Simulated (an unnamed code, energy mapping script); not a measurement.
**LaCrSb3: J from the energies of magnetic orders**

Wanted: the magnetic order of LaCrSb3, its couplings and an estimate of its ordering temperature, by PBEsol.

Main program and level: unnamed code; PBEsol; plane waves, collinear spin, no spin–orbit coupling.

Report form: the programs' logs are mostly left out.

In doubt: warnings of the run leave room for a lower electronic state (steps 2, 3, 4, 5, 6, 7, 8, 9), so energies may not be the lowest and differences between runs may mislead.

### 1. Set-up

Symmetry: Pbcm, No. 57, orthorhombic system. The conventional cell has a = 13.383 Å, b = 6.219 Å, c = 6.324 Å, α = 90.00°, β = 90.00°, γ = 90.00°. La has 9 Sb at 3.33 to 3.40 Å and 2 Cr at 3.70 Å nearest. Nearest to Cr lie 6 Sb at 2.74 to 2.79 Å and 2 Cr at 3.16 Å and 2 La at 3.70 Å. Nearest to Sb lie 4 Cr at 2.74 to 2.75 Å and 1 Sb at 3.20 Å and 1 La at 3.37 Å. Nearest to Sb lie 2 Cr at 2.79 Å and 1 Sb at 3.20 Å and 4 La at 3.33 to 3.40 Å. Sb has 4 Sb at 3.11 to 3.16 Å and 4 La at 3.37 Å nearest. Farther neighbours are not listed.

The cell comes from a database of computed structures, and need not be the one that the compound takes in experiment.

A plain semilocal functional is the cheapest rung. It tends to spread open shells too far.

### 2. Order 1: parallel, cell A of 20 atoms

The parallel order is the zero of energy for this cell and mesh.

Input file input.yaml:

```yaml
crystal:
  lattice:
    - [0.0, 6.2188672, 0.0]
    - [0.0, 0.0, 6.32443647]
    - [13.38310124, 0.0, 0.0]
  atoms:
    - { symbol: La, position: [0.50410254, 0.25, 0.68948235] }
    - { symbol: La, position: [0.49589746, 0.75, 0.31051765] }
    - { symbol: La, position: [0.99589746, 0.75, 0.68948235] }
    - { symbol: La, position: [0.00410254, 0.25, 0.31051765] }
    - { symbol: Cr, position: [0.75, 0.5, 0.09043466], spin: 2.5 }
    - { symbol: Cr, position: [0.25, 0.0, 0.90956534], spin: 2.5 }
    - { symbol: Cr, position: [0.25, 0.5, 0.90956534], spin: 2.5 }
    - { symbol: Cr, position: [0.75, 0.0, 0.09043466], spin: 2.5 }
    - { symbol: Sb, position: [0.60626274, 0.25, 0.93673388] }
    - { symbol: Sb, position: [0.39373726, 0.75, 0.06326612] }
    - { symbol: Sb, position: [0.89373726, 0.75, 0.93673388] }
    - { symbol: Sb, position: [0.10626274, 0.25, 0.06326612] }
    - { symbol: Sb, position: [0.999794865, 0.25, 0.78308877] }
    - { symbol: Sb, position: [0.000205135, 0.75, 0.21691123] }
    - { symbol: Sb, position: [0.500205135, 0.75, 0.78308877] }
    - { symbol: Sb, position: [0.499794865, 0.25, 0.21691123] }
    - { symbol: Sb, position: [0.75, 0.5, 0.49854842] }
    - { symbol: Sb, position: [0.25, 0.0, 0.50145158] }
    - { symbol: Sb, position: [0.25, 0.5, 0.50145158] }
    - { symbol: Sb, position: [0.75, 0.0, 0.49854842] }
magnetization:
  spin_polarized: true
kpoints:
  mp_grid: { grid: [7, 7, 4] }
hamiltonian:
  xc: pbesol
scf:
  occupations: { method: fermi_dirac, width: 0.1 }
output:
  eigenvalues: true
```

The run is started by

```console
dft run input.yaml --threads 8 --pin off --max-ram 61440MiB --backend cuda --events-out ev --progress --plain --runs-dir out
```

It took 10 s on 1 × NVIDIA GB200 with 8 threads of Arm Neoverse V2, shared host; peak memory 1.5 GiB.

Spin moment in the sphere by atom:

```csv
atom,spin moment in the sphere (μB)
La1,0.00
La2,0.00
La3,0.00
La4,0.00
Cr5,2.67
Cr6,2.67
Cr7,2.67
Cr8,2.67
Sb9,-0.10
Sb10,-0.10
Sb11,-0.10
Sb12,-0.10
Sb13,-0.07
Sb14,-0.07
Sb15,-0.07
Sb16,-0.07
Sb17,0.00
Sb18,0.00
Sb19,0.00
Sb20,0.00
```

The run ends ferromagnetic.

### 3. Run 2 (compensated ++−−; cell A, 20 atoms)

This order reverses 2 of the 2 neighbours at 3.16 Å, 2 of the 2 neighbours at 3.94 Å and 0 of the 4 neighbours at 5.05 Å, counted for an average magnetic atom.

input.yaml: that of step 2 with these lines changed.

```diff
@@ -12,4 +12,4 @@
     - { symbol: Cr, position: [0.25, 0.0, 0.90956534], spin: 2.5 }
-    - { symbol: Cr, position: [0.25, 0.5, 0.90956534], spin: 2.5 }
-    - { symbol: Cr, position: [0.75, 0.0, 0.09043466], spin: 2.5 }
+    - { symbol: Cr, position: [0.25, 0.5, 0.90956534], spin: -2.5 }
+    - { symbol: Cr, position: [0.75, 0.0, 0.09043466], spin: -2.5 }
     - { symbol: Sb, position: [0.60626274, 0.25, 0.93673388] }
```

Wall time 14 s (1 × NVIDIA GB200 with 8 threads); peak memory 1.5 GiB; 83 s of CPU time.

Spin moment in the sphere by atom:

| atom | spin moment in the sphere (μB) |
| --- | --- |
| La1 | 0.00 |
| La2 | 0.00 |
| La3 | 0.00 |
| La4 | 0.00 |
| Cr5 | 2.65 |
| Cr6 | 2.65 |
| Cr7 | -2.65 |
| Cr8 | -2.65 |
| Sb9 | 0.00 |
| Sb10 | 0.00 |
| Sb11 | 0.00 |
| Sb12 | 0.00 |
| Sb13 | 0.00 |
| Sb14 | 0.00 |
| Sb15 | 0.00 |
| Sb16 | 0.00 |
| Sb17 | 0.01 |
| Sb18 | 0.01 |
| Sb19 | -0.01 |
| Sb20 | -0.01 |

The run ends antiferromagnetic, 31.19 meV a magnetic atom above the parallel order of its cell (energies taken at zero occupation width, not the printed F).

### 4. Run 3 (compensated +−−+; cell A, 20 atoms)

This order reverses 0 of the 2 neighbours at 3.16 Å, 2 of the 2 neighbours at 3.94 Å and 4 of the 4 neighbours at 5.05 Å, counted for an average magnetic atom.

input.yaml: that of step 3 with these lines changed.

```diff
@@ -11,5 +11,5 @@
     - { symbol: Cr, position: [0.75, 0.5, 0.09043466], spin: 2.5 }
-    - { symbol: Cr, position: [0.25, 0.0, 0.90956534], spin: 2.5 }
+    - { symbol: Cr, position: [0.25, 0.0, 0.90956534], spin: -2.5 }
     - { symbol: Cr, position: [0.25, 0.5, 0.90956534], spin: -2.5 }
-    - { symbol: Cr, position: [0.75, 0.0, 0.09043466], spin: -2.5 }
+    - { symbol: Cr, position: [0.75, 0.0, 0.09043466], spin: 2.5 }
     - { symbol: Sb, position: [0.60626274, 0.25, 0.93673388] }
```

It took 41 s on 1 × NVIDIA GB200 with 8 threads; peak memory 9.5 GiB.

The run ends antiferromagnetic, 147.85 meV a magnetic atom above the parallel order of its cell (energies taken at zero occupation width, not the printed F).

### 5. Order 4: compensated +−+−, cell A of 20 atoms

This order reverses 2 of the 2 neighbours at 3.16 Å, 0 of the 2 neighbours at 3.94 Å and 4 of the 4 neighbours at 5.05 Å, counted for an average magnetic atom.

input.yaml: that of step 4 with these lines changed.

```diff
@@ -12,4 +12,4 @@
     - { symbol: Cr, position: [0.25, 0.0, 0.90956534], spin: -2.5 }
-    - { symbol: Cr, position: [0.25, 0.5, 0.90956534], spin: -2.5 }
-    - { symbol: Cr, position: [0.75, 0.0, 0.09043466], spin: 2.5 }
+    - { symbol: Cr, position: [0.25, 0.5, 0.90956534], spin: 2.5 }
+    - { symbol: Cr, position: [0.75, 0.0, 0.09043466], spin: -2.5 }
     - { symbol: Sb, position: [0.60626274, 0.25, 0.93673388] }
```

Elapsed: 18 s, on 1 × NVIDIA GB200 with 8 threads; peak memory 1.6 GiB; 98 s of CPU time.

The run ends antiferromagnetic, 21.75 meV a magnetic atom above the parallel order of its cell (energies taken at zero occupation width, not the printed F).

### 6. Uncompensated +++− start in cell A (20 atoms)

This order reverses 1 of the 2 neighbours at 3.16 Å, 1 of the 2 neighbours at 3.94 Å and 2 of the 4 neighbours at 5.05 Å, counted for an average magnetic atom.

input.yaml: that of step 5 with these lines changed.

```diff
@@ -11,3 +11,3 @@
     - { symbol: Cr, position: [0.75, 0.5, 0.09043466], spin: 2.5 }
-    - { symbol: Cr, position: [0.25, 0.0, 0.90956534], spin: -2.5 }
+    - { symbol: Cr, position: [0.25, 0.0, 0.90956534], spin: 2.5 }
     - { symbol: Cr, position: [0.25, 0.5, 0.90956534], spin: 2.5 }
```

It took 26 s on 1 × NVIDIA GB200 with 8 threads; peak memory 1.7 GiB; 2.6 min of CPU time.

The run ends ferrimagnetic, 47.35 meV a magnetic atom above the parallel order of its cell (energies taken at zero occupation width, not the printed F).

### 7. Run 6 (parallel; cell B, 40 atoms)

The parallel order again, as the reference for this cell.

Input file input.yaml:

```yaml
crystal:
  lattice:
    - [0.0, 0.0, -6.32443647]
    - [0.0, -12.4377344, 0.0]
    - [-13.38310124, 0.0, 0.0]
  atoms:
    - { symbol: La, position: [0.75, 0.24794873, 0.31051765] }
    - { symbol: La, position: [0.75, 0.74794873, 0.31051765] }
    - { symbol: La, position: [0.25, 0.25205127, 0.68948235] }
    - { symbol: La, position: [0.25, 0.75205127, 0.68948235] }
    - { symbol: La, position: [0.25, 0.00205127, 0.31051765] }
    - { symbol: La, position: [0.25, 0.50205127, 0.31051765] }
    - { symbol: La, position: [0.75, 0.49794873, 0.68948235] }
    - { symbol: La, position: [0.75, 0.99794873, 0.68948235] }
[... 28 atom lines left out ...]
    - { symbol: Sb, position: [0.5, 0.375, 0.49854842] }
    - { symbol: Sb, position: [0.5, 0.875, 0.49854842] }
    - { symbol: Sb, position: [0.0, 0.125, 0.50145158] }
    - { symbol: Sb, position: [0.0, 0.625, 0.50145158] }
magnetization:
  spin_polarized: true
kpoints:
  mp_grid: { grid: [7, 4, 4] }
hamiltonian:
  xc: pbesol
scf:
  occupations: { method: fermi_dirac, width: 0.1 }
output:
  eigenvalues: true
```

The job ended after 29 s (1 × NVIDIA GB200 with 8 threads; peak memory 2.3 GiB; 3 min of CPU time).

The run ends ferromagnetic. For each magnetic atom its energy differs from the parallel run of the first cell by 1.58 meV, an error that one common reference would have brought in.

### 8. Compensated ++−−+−+− start in cell B (40 atoms)

This order reverses 1 of the 2 neighbours at 3.16 Å, 1 of the 2 neighbours at 3.94 Å and 3 of the 4 neighbours at 5.05 Å, counted for an average magnetic atom.

input.yaml: that of step 7 with these lines changed.

```diff
@@ -16,8 +16,8 @@
     - { symbol: Cr, position: [0.5, 0.625, 0.90956534], spin: 2.5 }
-    - { symbol: Cr, position: [0.0, 0.375, 0.09043466], spin: 2.5 }
-    - { symbol: Cr, position: [0.0, 0.875, 0.09043466], spin: 2.5 }
+    - { symbol: Cr, position: [0.0, 0.375, 0.09043466], spin: -2.5 }
+    - { symbol: Cr, position: [0.0, 0.875, 0.09043466], spin: -2.5 }
     - { symbol: Cr, position: [0.5, 0.375, 0.09043466], spin: 2.5 }
-    - { symbol: Cr, position: [0.5, 0.875, 0.09043466], spin: 2.5 }
+    - { symbol: Cr, position: [0.5, 0.875, 0.09043466], spin: -2.5 }
     - { symbol: Cr, position: [0.0, 0.125, 0.90956534], spin: 2.5 }
-    - { symbol: Cr, position: [0.0, 0.625, 0.90956534], spin: 2.5 }
+    - { symbol: Cr, position: [0.0, 0.625, 0.90956534], spin: -2.5 }
     - { symbol: Sb, position: [0.75, 0.19686863, 0.06326612] }
```

Run time: 3.3 min. Hardware: 1 × NVIDIA GB200 with 8 threads; peak memory 43 GiB; 18 min of CPU time.

The run ends antiferromagnetic, 72.32 meV a magnetic atom above the parallel order of its cell (energies taken at zero occupation width, not the printed F).

### 9. Run 8 (compensated +++−+−−−; cell B, 40 atoms)

input.yaml: that of step 8 with these lines changed.

```diff
@@ -16,3 +16,3 @@
     - { symbol: Cr, position: [0.5, 0.625, 0.90956534], spin: 2.5 }
-    - { symbol: Cr, position: [0.0, 0.375, 0.09043466], spin: -2.5 }
+    - { symbol: Cr, position: [0.0, 0.375, 0.09043466], spin: 2.5 }
     - { symbol: Cr, position: [0.0, 0.875, 0.09043466], spin: -2.5 }
@@ -20,3 +20,3 @@
     - { symbol: Cr, position: [0.5, 0.875, 0.09043466], spin: -2.5 }
-    - { symbol: Cr, position: [0.0, 0.125, 0.90956534], spin: 2.5 }
+    - { symbol: Cr, position: [0.0, 0.125, 0.90956534], spin: -2.5 }
     - { symbol: Cr, position: [0.0, 0.625, 0.90956534], spin: -2.5 }
```

Elapsed: 68 s, on 1 × NVIDIA GB200 with 8 threads; peak memory 2.5 GiB; 7.7 min of CPU time.

The run ends antiferromagnetic, 35.46 meV a magnetic atom above the parallel order of its cell (energies taken at zero occupation width, not the printed F).

### 10. The fit

Each energy difference is a sum of couplings weighted by the pairs that the order reverses. A few near shells are fitted to the differences by least squares. Energies are those extrapolated to zero occupation width, not the free energies F.

Energies from the parallel order of the same cell:

| order | atoms | energy (meV a magnetic atom) | moments (μB) | moments kept as typed | opposed neighbours at 3.16, 3.94, 5.05 Å |
| --- | --- | --- | --- | --- | --- |
| parallel in cell A | 20 | 0.00 | 2.67 | yes | 0, 0, 0 |
| compensated ++−− in cell A | 20 | 31.19 | 2.65 | yes | 2, 2, 0 |
| compensated +−−+ in cell A | 20 | 147.85 | 2.48 | yes | 0, 2, 4 |
| compensated +−+− in cell A | 20 | 21.75 | 2.67 | yes | 2, 0, 4 |
| uncompensated +++− in cell A | 20 | 47.35 | 2.56 to 2.75 | yes | 1, 1, 2 |
| parallel in cell B | 40 | 0.00 | 2.67 | yes | 0, 0, 0 |
| compensated ++−−+−+− in cell B | 40 | 72.32 | 2.53 to 2.74 | yes | 1, 1, 3 |
| compensated +++−+−−− in cell B | 40 | 35.46 | 2.67 to 2.73 | yes | 1, 1, 2 |

Couplings from the energies, with E = −Σ J e·e over ordered pairs:

```csv
pair,distance (Å),neighbours,J (meV)
Cr–Cr,3.16,2,-2.12
Cr–Cr,3.94,2,19.6
Cr–Cr,5.05,4,8.61
Cr–Cr,6.22,2,2.68
Cr–Cr,6.98,4,-4.91
```

These orders cannot tell some unfitted shells from fitted ones: the value at 3.16 Å holds J(3.16) + J(9.49), the value at 3.94 Å holds J(3.94) + 2 J(7.45) and the value at 6.22 Å holds J(6.22) + 2 J(8.87); other unfitted shells add to the values wholly or in part. No temperature is drawn.

The script's first fit left out a shell that the energies need; these couplings were computed anew from the same energies.

### 11. What came out

```yaml
lowest_order_tried: parallel
largest_fitted_value_a_combination_of_shells_cr_cr_at_3p94_a: 19.6 meV
```

**Reading.** Of the orders tried, LaCrSb3 prefers parallel moments under PBEsol. How the layers stack magnetically is not fixed by these couplings. The largest fitted value is 20 meV, at 3.94 Å. It is a combination of shells that these orders cannot split, so neither its size nor its sign can be laid on that pair alone. The orders also reverse pairs at 7.45 Å, which are not fitted, so the fitted values hold their part too. No fitted order reverses the pairs at 6.32 Å, so their coupling is unknown and is set to zero in the model. The 6 differences hold only 5 independent equations for a pair model, so the fit of 5 couplings has none to spare and its small miss tests the pair form alone. In the fitted orders moments change by up to 7.2 % against the parallel run of the same cell, so the mapping is rough. Every order is gapless on its mesh at this level. In a metal exchange reaches farther, and a short model of fixed moments is less apt. With a near shell that the orders cannot separate, no temperature is given.

[Logs and program files are shortened in this print: banners, set-up blocks, solver, clock and traceback lines can be left out without a mark of their own.]

[Logs are printed without paths, hosts, clocks, repeated set-up lines and the standing remarks that a program may print on its own settings, such as how far it seeks lower states.]

[Hosts, paths, dates, database ids (printed as entryN), source tags and the programs' standing remarks are cut or masked in the printed files.]

[Where a cell is said to come from a database of computed structures, the database is the Materials Project.]
